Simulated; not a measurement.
**InP: band edges against volume**

How does the volume move the gap of InP?

Main program and level: unnamed code; DFT LDA, scalar-relativistic, plane waves, PAW.

The database entry behind the starting cell differs from later determinations by our own check (0.1 to 0.3 % short, probably kX units), so it need not match the best structure at ambient conditions.

## (1) The structure

It takes space group F-43m (No. 216, cubic). Conventional cell: a = 5.861 Å, b = 5.861 Å, c = 5.861 Å, α = 90.00°, β = 90.00°, γ = 90.00°. Nearest to In lie 4 P at 2.54 Å. Nearest to P lie 4 In at 2.54 Å. Farther neighbours are not listed.

## (2) The cell as tabulated

The cell keeps its given size, so that the results do not carry the functional's error in volume. Symmetry or small forces leave the ions in place.

The input, input.yaml:

```yaml
crystal:
  lattice:
    - [0.0, 2.9305, 2.9305]
    - [2.9305, 0.0, 2.9305]
    - [2.9305, 2.9305, 0.0]
  atoms:
    - { symbol: In, position: [0.0, 0.0, 0.0] }
    - { symbol: P, position: [0.75, 0.75, 0.75] }
kpoints:
  mp_grid: { grid: [10, 10, 10] }
hamiltonian:
  xc: lda
scf:
  occupations: { method: gaussian, width: 0.02 }
output:
  forces: true
  stress: true
  eigenvalues: true
  populations: true
  write_density: true
  write_potential: true
  elf: true
  volumetric_format: npy
```

The run is started by

```sh
dft run input.yaml --threads 4 --pin off --max-ram 8192MiB --backend cpu --events-out ev --progress --plain --runs-dir out
```

Numbers of over 12 decimals in the logs are rounded to 6 here.

Log:

```text
Engine: dft, x86_64-unknown-linux-gnu
Pseudopotentials: kind: paw
Pseudopotential: In, paw, valence charge 13, recommended cutoff 420 eV (normal), In.paw
Pseudopotential: P, paw, valence charge 5, recommended cutoff 420 eV (normal), P.paw
Functional definition: SPW92
  exchange = slater_x
  correlation = pw_c
Crystal: 2 atoms, lattice volume = 50.333 Å³
Basis set: ecut = 420 eV, 941 PW (Γ)
Bands: 13, of which v1, the nominal top of the filled ones, is band 9 counted from 1 (8 counted from 0)
Symmetry: 24 space group operations
Space group: F-43m (ITA 216), of the structure as read, at distance tolerance 3.7e-5 Å
k-points: 47 of 1000 (time reversal used)
Non-local potential: In, projectors of the file, l = 0: 2, l = 1: 2, l = 2: 2, l = 3: 2
Non-local potential: P, projectors of the file, l = 0: 2, l = 1: 2, l = 2: 2
PAW form: soft (Blöchl's): semilocal exchange-correlation on the pseudo side does not see the compensation charge
PAW frozen core: In, regenerated for the run's functional, and the local potential with it (the file was generated under x = pbe(κ = 0.804, μ = 0.219515), c = pbe(β = 0.066725))
PAW frozen core: P, regenerated for the run's functional, and the local potential with it (the file was generated under x = pbe(κ = 0.804, μ = 0.219515), c = pbe(β = 0.066725))
PAW one-centre angular grid: In, 590 points (default); XC on 64 Gauss nodes
PAW one-centre angular grid: P, 110 points (default); XC on 64 Gauss nodes
Initial density: superposition of atomic densities (neutral atoms: chi_scale 0, normalization atom), corrected by the library's trained network
Initial wavefunctions: pseudopotential atomic-orbital guess
Functional: x = slater, c = lda
SCF iter   1: F=—  HF=-6183.562407 eV  |F-HF|=—  |Δ(HF+E_count)|=         —  Δρ=8.20e-3  dr2=3.64e-2  ethr=1.77e-3  ⟨swp⟩=6.3  Hψ=4170  notcnv=0
preconditioner: auto → none  [insulator: Δε(μ)=0.419 eV  Ē_g=14.577 eV  σ=0.020 eV  W_gap=1.00  n_scr=14 (ndim 8)  ℏωp=22.2 eV  f_vac=0.021  D(μ)=0.00/eV (n_scr^D=0)  ε∞_Penn≈3.3]
SCF iter   2: F=—  HF=-6183.549997 eV  |F-HF|=—  |Δ(HF+E_count)|=   1.24e-2  Δρ=2.79e-3  dr2=2.24e-3  ethr=2.02e-4  ⟨swp⟩=3.3  Hψ=1391  notcnv=0
SCF iter   3: F=—  HF=-6183.549426 eV  |F-HF|=—  |Δ(HF+E_count)|=   5.71e-4  Δρ=8.76e-4  dr2=3.88e-4  ethr=1.25e-5  ⟨swp⟩=2.2  Hψ=1227  notcnv=0
SCF iter   4: F=—  HF=-6183.549333 eV  |F-HF|=—  |Δ(HF+E_count)|=   9.29e-5  Δρ=2.85e-4  dr2=2.51e-5  ethr=2.16e-6  ⟨swp⟩=2.6  Hψ=964  notcnv=0
SCF iter   5: F=—  HF=-6183.549331 eV  |F-HF|=—  |Δ(HF+E_count)|=   2.69e-6  Δρ=2.05e-5  dr2=2.24e-7  ethr=1.39e-7  ⟨swp⟩=2.5  Hψ=844  notcnv=0
SCF iter   6: F=-6183.549331 eV  HF=-6183.549331 eV  |F-HF|=6.35e-9  |Δ(HF+E_count)|=   1.42e-8  Δρ=4.55e-6  dr2=9.61e-9  ethr=5.56e-10  ⟨swp⟩=11.3  Hψ=4680  notcnv=0
SCF 1 converged in 6 iterations: F = -6183.549331 eV  dr2 = 9.61e-9
  greatest PAW one-centre occupation: 0.982 electrons in one spin orbital (limit 2), on the In atom at site 0 (counted from 0), in its partial waves of l = 2
SCF converged after 6 iterations
Free energy (F): -6183.549331 eV
Harris-Foulkes:  -6183.549331 eV  (|F-HF|=6.35e-9)
Internal energy: -6183.549331 eV  (E = F + TS)
E sigma→0 (E₀):  -6183.549331 eV
Fermi energy:    6.982905 eV
--- Per-component energies (eV) ---
  E_band       = -56.943423
  E_kinetic    = 314.348999
  E_local      = -1402.793834  (includes V_loc(G=0)·N_el)
  E_nonlocal   = 405.692462
  E_hartree    = 550.163784
  E_xc         = -274.318846
  E_vxc        = -161.525857  (∫ρ·V_xc dr)
  E_paw        = -4556.335527  (= ΣΔE_a)
  E_vpaw       = -312.990550  (= ΣTr[D̂ρ^β])
  E_aug_tail   = 0.000029  (compensation charges beyond the density's cutoff)
  E_ewald      = -1220.708286
  E_core_change = 0.401888  (= ΣΔE_core)
  E_smearing   = -0.000000  (= −TS)
  E_closure    = 0.000000  (closes the sum)
  Σ components = -6183.549331   (vs F -6183.549331, Δ=0.00e0)
--- Forces (eV/Å), atoms counted from 1 ---
  atom   1  In    -0.00000000     0.00000000     0.00000000
  atom   2  P      0.00000000    -0.00000000    -0.00000000
  max |Σ_I F_I| component: 9.25e-17 eV/Å
--- Stress (GPa, compression-positive) ---
       -1.198183      -0.000000      -0.000000
       -0.000000      -1.198183       0.000000
       -0.000000       0.000000      -1.198183
  P = ⅓ Tr σ = -1.1982 GPa (-11.982 kbar)
--- Band table (eV; the first three rows and the last of 47) ---
  k-point 0: bands = [... 5 lower, -4.8165, 6.7413, 6.7413, 6.7413, 7.2236, 10.7000, 10.7000, 10.7000]
  k-point 1: bands = [... 5 lower, -4.7006, 5.5095, 6.6135, 6.6135, 8.0718, 10.7593, 10.8897, 10.8897]
  k-point 2: bands = [... 5 lower, -4.3673, 3.9675, 6.3253, 6.3253, 8.3924, 11.2690, 11.2690, 11.3740]
  k-point 46: bands = [... 5 lower, -2.3188, 0.9987, 3.7933, 3.8170, 10.4038, 10.6556, 12.7376, 13.1745]
--- Löwdin populations: 2 sites ---
  site symbol       q [e]
     0     In     12.7527
     1      P      5.2041
  spilling = 0.002397 (of n_electrons = 18.000000)
```

Run time: 0.67 s. Hardware: 4 threads of Intel Xeon 6975P-C (Granite Rapids), shared host; peak memory 0.51 GiB; 2 s of CPU time.

Numbers from this step:

| Property | Result |
| --- | --- |
| free energy | -6183.5493 eV |
| pressure | -1.198 GPa |
| energy per atom | -3091.7747 eV |
| volume per atom | 25.17 Å³/atom |
| VBM k | 0, 0, 0 |
| CBM k | 0, 0, 0 |
| gap on the ground-state mesh | 0.4823 eV |
| direct gap on the ground-state mesh | 0.4823 eV |

ELF in the ac plane of a cell with a along [110], b along [-110] and c along [001] of the cube at fractional y = 0.000, with atoms of In and P within 0.2 Å of it. It is the smooth field of the valence electrons, not physical close to the nuclei.

Values, 9 rows by 16 columns, each cell a mean:
```
0.09 0.24 0.23 0.20 0.19 0.22 0.25 0.13 0.09 0.24 0.23 0.20 0.19 0.22 0.25 0.13
0.23 0.22 0.14 0.04 0.03 0.11 0.20 0.23 0.23 0.22 0.14 0.04 0.03 0.11 0.20 0.23
0.14 0.10 0.04 0.02 0.02 0.03 0.08 0.13 0.14 0.10 0.04 0.02 0.02 0.03 0.08 0.13
0.03 0.03 0.04 0.09 0.10 0.06 0.03 0.03 0.03 0.03 0.04 0.09 0.10 0.06 0.03 0.03
0.02 0.07 0.28 0.50 0.53 0.36 0.12 0.02 0.02 0.07 0.28 0.50 0.53 0.36 0.12 0.02
0.07 0.31 0.63 0.69 0.67 0.69 0.43 0.11 0.07 0.31 0.63 0.69 0.67 0.69 0.43 0.11
0.21 0.53 0.77 0.25 0.10 0.68 0.66 0.27 0.21 0.53 0.77 0.25 0.10 0.68 0.66 0.27
0.23 0.35 0.78 0.69 0.58 0.83 0.48 0.24 0.23 0.35 0.78 0.69 0.58 0.83 0.48 0.24
0.04 0.20 0.39 0.65 0.66 0.50 0.24 0.07 0.04 0.20 0.39 0.65 0.66 0.50 0.24 0.07
```
Columns run along a (8.3 Å), rows up along c (5.9 Å), edges of the conventional cell, whose origin can differ from the input's. Atoms in or near the plane, at fractional coordinates: In at (0.50, 0.00), In at (0.00, 0.00), P at (0.75, 0.25), P at (0.25, 0.25).

Valence density in the ac plane of a cell with a along [110], b along [-110] and c along [001] of the cube at fractional y = 0.000, with atoms of In and P within 0.2 Å of it. It is the smooth field of the valence electrons, not physical close to the nuclei.

Ten steps, logarithmic in the rise over the least value, from '0' (0 e/Å³) to '9' (11 e/Å³), each cell a mean:
```
98521001258986311011369
75310000135764210001246
33100000013332100000123
11000000001111000000011
00000000000000000000000
00000000000000000000000
00000000000000000000000
00001110000000001110000
00012222100000012221000
00123333210000123332100
00133333310001233333210
11233123321111343134311
22234234322222343234322
54334444334543344443334
86433333347875333333357
98522222358997322222479
```
Columns run along a (8.3 Å), rows up along c (5.9 Å), edges of the conventional cell, whose origin can differ from the input's. Atoms in or near the plane, at fractional coordinates: In at (0.50, 0.00), In at (0.00, 0.00), P at (0.75, 0.25), P at (0.25, 0.25).

Electrostatic potential energy in the ac plane of a cell with a along [110], b along [-110] and c along [001] of the cube at fractional y = 0.000, with atoms of In and P within 0.2 Å of it. With pseudopotentials it is smooth inside the atoms' cores, unlike the true potential.

Ten even steps from '0' (-51 eV) to '9' (11 eV), each cell a mean:
```
22589999852223799999732
34799999974336899999853
78899999987778999999987
99999999999999999999999
99999999999999999999999
99999999999999999999999
99999999999999999999999
99999999999999999999999
99999999999999999999999
99998668999999987678999
99984114899999962026999
99971001799999840004899
88972002798889850005898
56886336886557874247875
23688888863224788888742
22589999852223799999732
```
Columns run along a (8.3 Å; values clipped at the 3rd and 97th percentile), rows up along c (5.9 Å), edges of the conventional cell, whose origin can differ from the input's. Atoms in or near the plane, at fractional coordinates: In at (0.50, 0.00), In at (0.00, 0.00), P at (0.75, 0.25), P at (0.25, 0.25).

## (3) Another volume, V/V0 1.06

The next volume of the series.

The cell differs from the one that the last finished run ended in (a 4.144 → 4.226 Å, b 4.144 → 4.226 Å, c 4.144 → 4.226 Å).

input.yaml, the sections that differ from step 2:

```yaml
crystal:
  lattice:
    - [0.0, 2.9879753761, 2.9879753761]
    - [2.9879753761, 0.0, 2.9879753761]
    - [2.9879753761, 2.9879753761, 0.0]
  atoms:
    - { symbol: In, position: [0.0, 0.0, 0.0] }
    - { symbol: P, position: [0.75, 0.75, 0.75] }
output:
  forces: true
  stress: true
  eigenvalues: true
# kpoints, hamiltonian, scf: as in step 2
```

Log:

```text
[...]
Crystal: 2 atoms, lattice volume = 53.353 Å³
Basis set: ecut = 420 eV, 1037 PW (Γ)
Bands: 13, of which v1, the nominal top of the filled ones, is band 9 counted from 1 (8 counted from 0)
Symmetry: 24 space group operations
[...]
k-points: 47 of 1000 (time reversal used)
[...]
SCF iter   1: F=—  HF=-6183.508115 eV  |F-HF|=—  |Δ(HF+E_count)|=         —  Δρ=8.08e-3  dr2=4.05e-2  ethr=1.77e-3  ⟨swp⟩=6.3  Hψ=4150  notcnv=0
[...]
SCF iter   6: F=-6183.493609 eV  HF=-6183.493609 eV  |F-HF|=1.92e-8  |Δ(HF+E_count)|=   4.99e-8  Δρ=6.42e-6  dr2=2.58e-8  ethr=5.56e-10  ⟨swp⟩=7.4  Hψ=3300  notcnv=0
SCF 1 converged in 6 iterations: F = -6183.493609 eV  dr2 = 2.58e-8
[...]
SCF converged after 6 iterations
Free energy (F): -6183.493609 eV
[...]
Internal energy: -6183.493609 eV  (E = F + TS)
E sigma→0 (E₀):  -6183.493609 eV
Fermi energy:    6.108002 eV
[...]
--- Stress (GPa, compression-positive) ---
       -4.521839       0.000000      -0.000000
       -0.000000      -4.521839       0.000000
       -0.000000       0.000000      -4.521839
  P = ⅓ Tr σ = -4.5218 GPa (-45.218 kbar)
--- Band table (eV; the first three rows and the last of 47) ---
  k-point 0: bands = [... 5 lower, -5.1494, 6.0238, 6.0238, 6.0238, 6.1896, 9.9780, 9.9780, 9.9780]
  k-point 1: bands = [... 5 lower, -5.0439, 4.7439, 5.9084, 5.9084, 7.1311, 10.0081, 10.1536, 10.1536]
  k-point 2: bands = [... 5 lower, -4.7407, 3.2979, 5.6456, 5.6456, 7.4903, 10.5108, 10.5108, 10.5325]
  k-point 46: bands = [... 5 lower, -2.9208, 0.5121, 3.3076, 3.3479, 9.6777, 9.7626, 11.8589, 12.3858]
```

Elapsed: 0.56 s, on 4 threads; peak memory 0.5 GiB.

Numbers from this step:

```yaml
free_energy: -6183.4936 eV
pressure: -4.522 GPa
energy_per_atom: -3091.7468 eV
volume_per_atom: 26.68 Å³/atom
gap_on_the_ground_state_mesh: 0.1658 eV
direct_gap_on_the_ground_state_mesh: 0.1658 eV
```

Between step 2 and this run (V/V0 1.06) the value for the gap on the ground-state mesh moves from 0.482 eV to 0.166 eV.

## (4) Band mesh and path, band mesh 14×14×14, V/V0 1.06

Transport needs the bands over the whole zone. They are solved at fixed density on 14×14×14 points, with empty bands.

input.yaml, the sections that differ from step 3:

```yaml
kpoints:
  mp_grid: { grid: [10, 10, 10] }
  band_path:
    path:
      - [[0.0, 0.0, 0.0], [-0.5, -0.5, 0.0], [-0.375, -0.375, 0.25]]
      - [[-0.375, 0.0, 0.375], [0.0, 0.0, 0.0], [0.0, 0.0, 0.5], [-0.5, -0.25, 0.25], [-0.5, -0.5, 0.0]]
    npoints: 8
scf:
  occupations: { method: gaussian, width: 0.01 }
  n_extra_bands: 8
output:
  eigenvalues: true
  boltztrap: { nscf_kmesh: [14, 14, 14] }
checkpoint:
  read: start.run
  write: ck
  compress: false
  write_wavefunctions: false
  write_every: 100000
# crystal, hamiltonian: as in step 3
```

Log:

```text
[...]
Crystal: 2 atoms, lattice volume = 53.353 Å³
Basis set: ecut = 420 eV, 1037 PW (Γ)
Bands: 17, of which v1, the nominal top of the filled ones, is band 9 counted from 1 (8 counted from 0)
Symmetry: 24 space group operations
[...]
k-points: 47 of 1000 (time reversal used)
[...]
Stability of the state it starts from, as read at its close in the unpolarized treatment: not read negative (Ritz values of 1 − χ₀K, real part plus size of imaginary part, from 1.0 to 1.9, by its mixing steps under the symmetry group of the SCF that read it)
[...]
iter 1 solved again at ethr=2.46e-6 eV; its pass at ethr=3.10e-3 eV (dr2=4.43e-4 eV) is discarded
SCF iter   1: F=—  HF=-6183.493609 eV  |F-HF|=—  |Δ(HF+E_count)|=         —  Δρ=4.92e-6  dr2=1.65e-8  ethr=2.46e-6  ⟨swp⟩=3.1  Hψ=7375  notcnv=0
eigensolver tolerance schedule: the retry pair's looser diagonalisation over-reported the residual by 26773.13 of it (diagonalisation noise at an unbounded share of the residual, at the tolerance the schedule requests for it); recorded, not acted on — ethr = c·dr2/N_el stays at c = 1.0e-1
[...]
SCF iter   2: F=—  HF=-6183.493609 eV  |F-HF|=—  |Δ(HF+E_count)|=   2.13e-8  Δρ=3.53e-6  dr2=3.69e-9  ethr=9.19e-11  ⟨swp⟩=6.0  Hψ=3323  notcnv=0
SCF iter   3: F=-6183.493609 eV  HF=-6183.493609 eV  |F-HF|=9.00e-11  |Δ(HF+E_count)|=   1.51e-9  Δρ=7.49e-7  dr2=2.55e-10  ethr=2.05e-11  ⟨swp⟩=1.1  Hψ=2084  notcnv=0
SCF 1 converged in 3 iterations: F = -6183.493609 eV  dr2 = 2.55e-10
[...]
NSCF: frozen V_eff on 50 k-points
[...]
SCF converged after 3 iterations
Free energy (F): -6183.493609 eV
[...]
Internal energy: -6183.493609 eV  (E = F + TS)
E sigma→0 (E₀):  -6183.493609 eV
Fermi energy:    6.107120 eV
[...]
--- Band table (eV; the first three rows and the last of 47) ---
  k-point 0: bands = [... 5 lower, -5.1493, 6.0239, 6.0239, 6.0239, 6.1896, 9.9780, 9.9780, 9.9780, ... 4 higher]
  k-point 1: bands = [... 5 lower, -5.0438, 4.7440, 5.9085, 5.9085, 7.1311, 10.0081, 10.1536, 10.1536, ... 4 higher]
  k-point 2: bands = [... 5 lower, -4.7407, 3.2980, 5.6457, 5.6457, 7.4904, 10.5108, 10.5108, 10.5325, ... 4 higher]
  k-point 46: bands = [... 5 lower, -2.9207, 0.5122, 3.3076, 3.3479, 9.6777, 9.7627, 11.8589, 12.3859, ... 4 higher]
```

Elapsed: 1.3 s, on 4 threads; peak memory 0.51 GiB.

Numbers from this step:

* gap on the ground-state mesh: 0.1657 eV
* direct gap on the ground-state mesh: 0.1657 eV

The electronic bands at the labelled points (eV, zero at the Fermi level of the run; v1 is the highest filled band, c1 the lowest empty one):

```
    point     v3     v2     v1    c1    c2    c3    c4
        Γ  -0.08  -0.08  -0.08  0.08  3.87  3.87  3.87
  halfway  -3.48  -1.40  -1.40  2.28  2.73  6.02  6.02
        X  -5.71  -2.25  -2.25  1.61  2.03  8.55  8.94
  halfway  -5.68  -2.65  -2.16  1.86  2.62  7.85  8.23
        U  -5.58  -3.18  -1.89  2.14  4.06  7.13  7.14
jump to K  -5.58  -3.18  -1.89  2.14  4.06  7.13  7.14
  halfway  -3.88  -1.97  -0.62  2.38  4.35  4.74  4.94
        Γ  -0.08  -0.08  -0.08  0.08  3.87  3.87  3.87
  halfway  -3.51  -0.60  -0.60  1.36  4.54  4.54  4.91
        L  -5.63  -0.99  -0.99  1.08  4.60  4.60  6.69
  halfway  -5.49  -2.64  -1.61  2.77  3.99  5.54  6.81
        W  -5.58  -2.85  -2.80  3.94  4.08  5.17  5.96
  halfway  -5.65  -2.57  -2.55  2.50  2.81  7.21  7.29
        X  -5.71  -2.25  -2.25  1.61  2.03  8.55  8.94
```

The electronic bands as a text plot (rows in eV, shown from -5.7 to 3.9 only):

```
    3.7 |++              +         ++++++               ++ ++
    3.3 |  ++                                          +    +
    2.9 |    +++        +                             +      +
    2.5 |    ++++++    +   ++++++                    +       ++
    2.1 |       ++ ++++ +++      ++                           +++
    1.7 |  ++     ++++++           ++               +          ++
    1.3 |                                +++++++++++
    0.9 | +                          +  +
    0.5 |
    0.1 |+                           *++
   -0.3 | *                      *****  ****
   -0.7 | ***                   *  **   *   ****
   -1.1 |    *              **** **  *          *****
   -1.5 |     **           *                        ***
   -1.9 |  **   ***     ***     *  **    **            *
   -2.3 |          *****                             *  *     ***
   -2.7 |    *         **     **           *          *  *****
   -3.1 |                *****   **                    ***
   -3.5 |     **                            *
   -3.9 |                       *
   -4.3 |       **                           **
   -4.7 |                     **
   -5.1 |         *         **                 *
   -5.5 |          *********                    *****************
         Γ           X  U|K            Γ         L        W     X
```

The path shows a direct gap of 0.17 eV (valence top at Γ, conduction bottom at Γ).

(Continued in part 2 of 4.)

[Launcher and loader lines and one remark on files are left out of these logs.]

[Logs are printed without paths, hosts, clocks, repeated set-up lines and the standing remarks that a program may print on its own settings, such as how far it seeks lower states.]

[Hosts, paths, dates, database ids (printed as entryN), source tags and the programs' standing remarks are cut or masked in the printed files.]
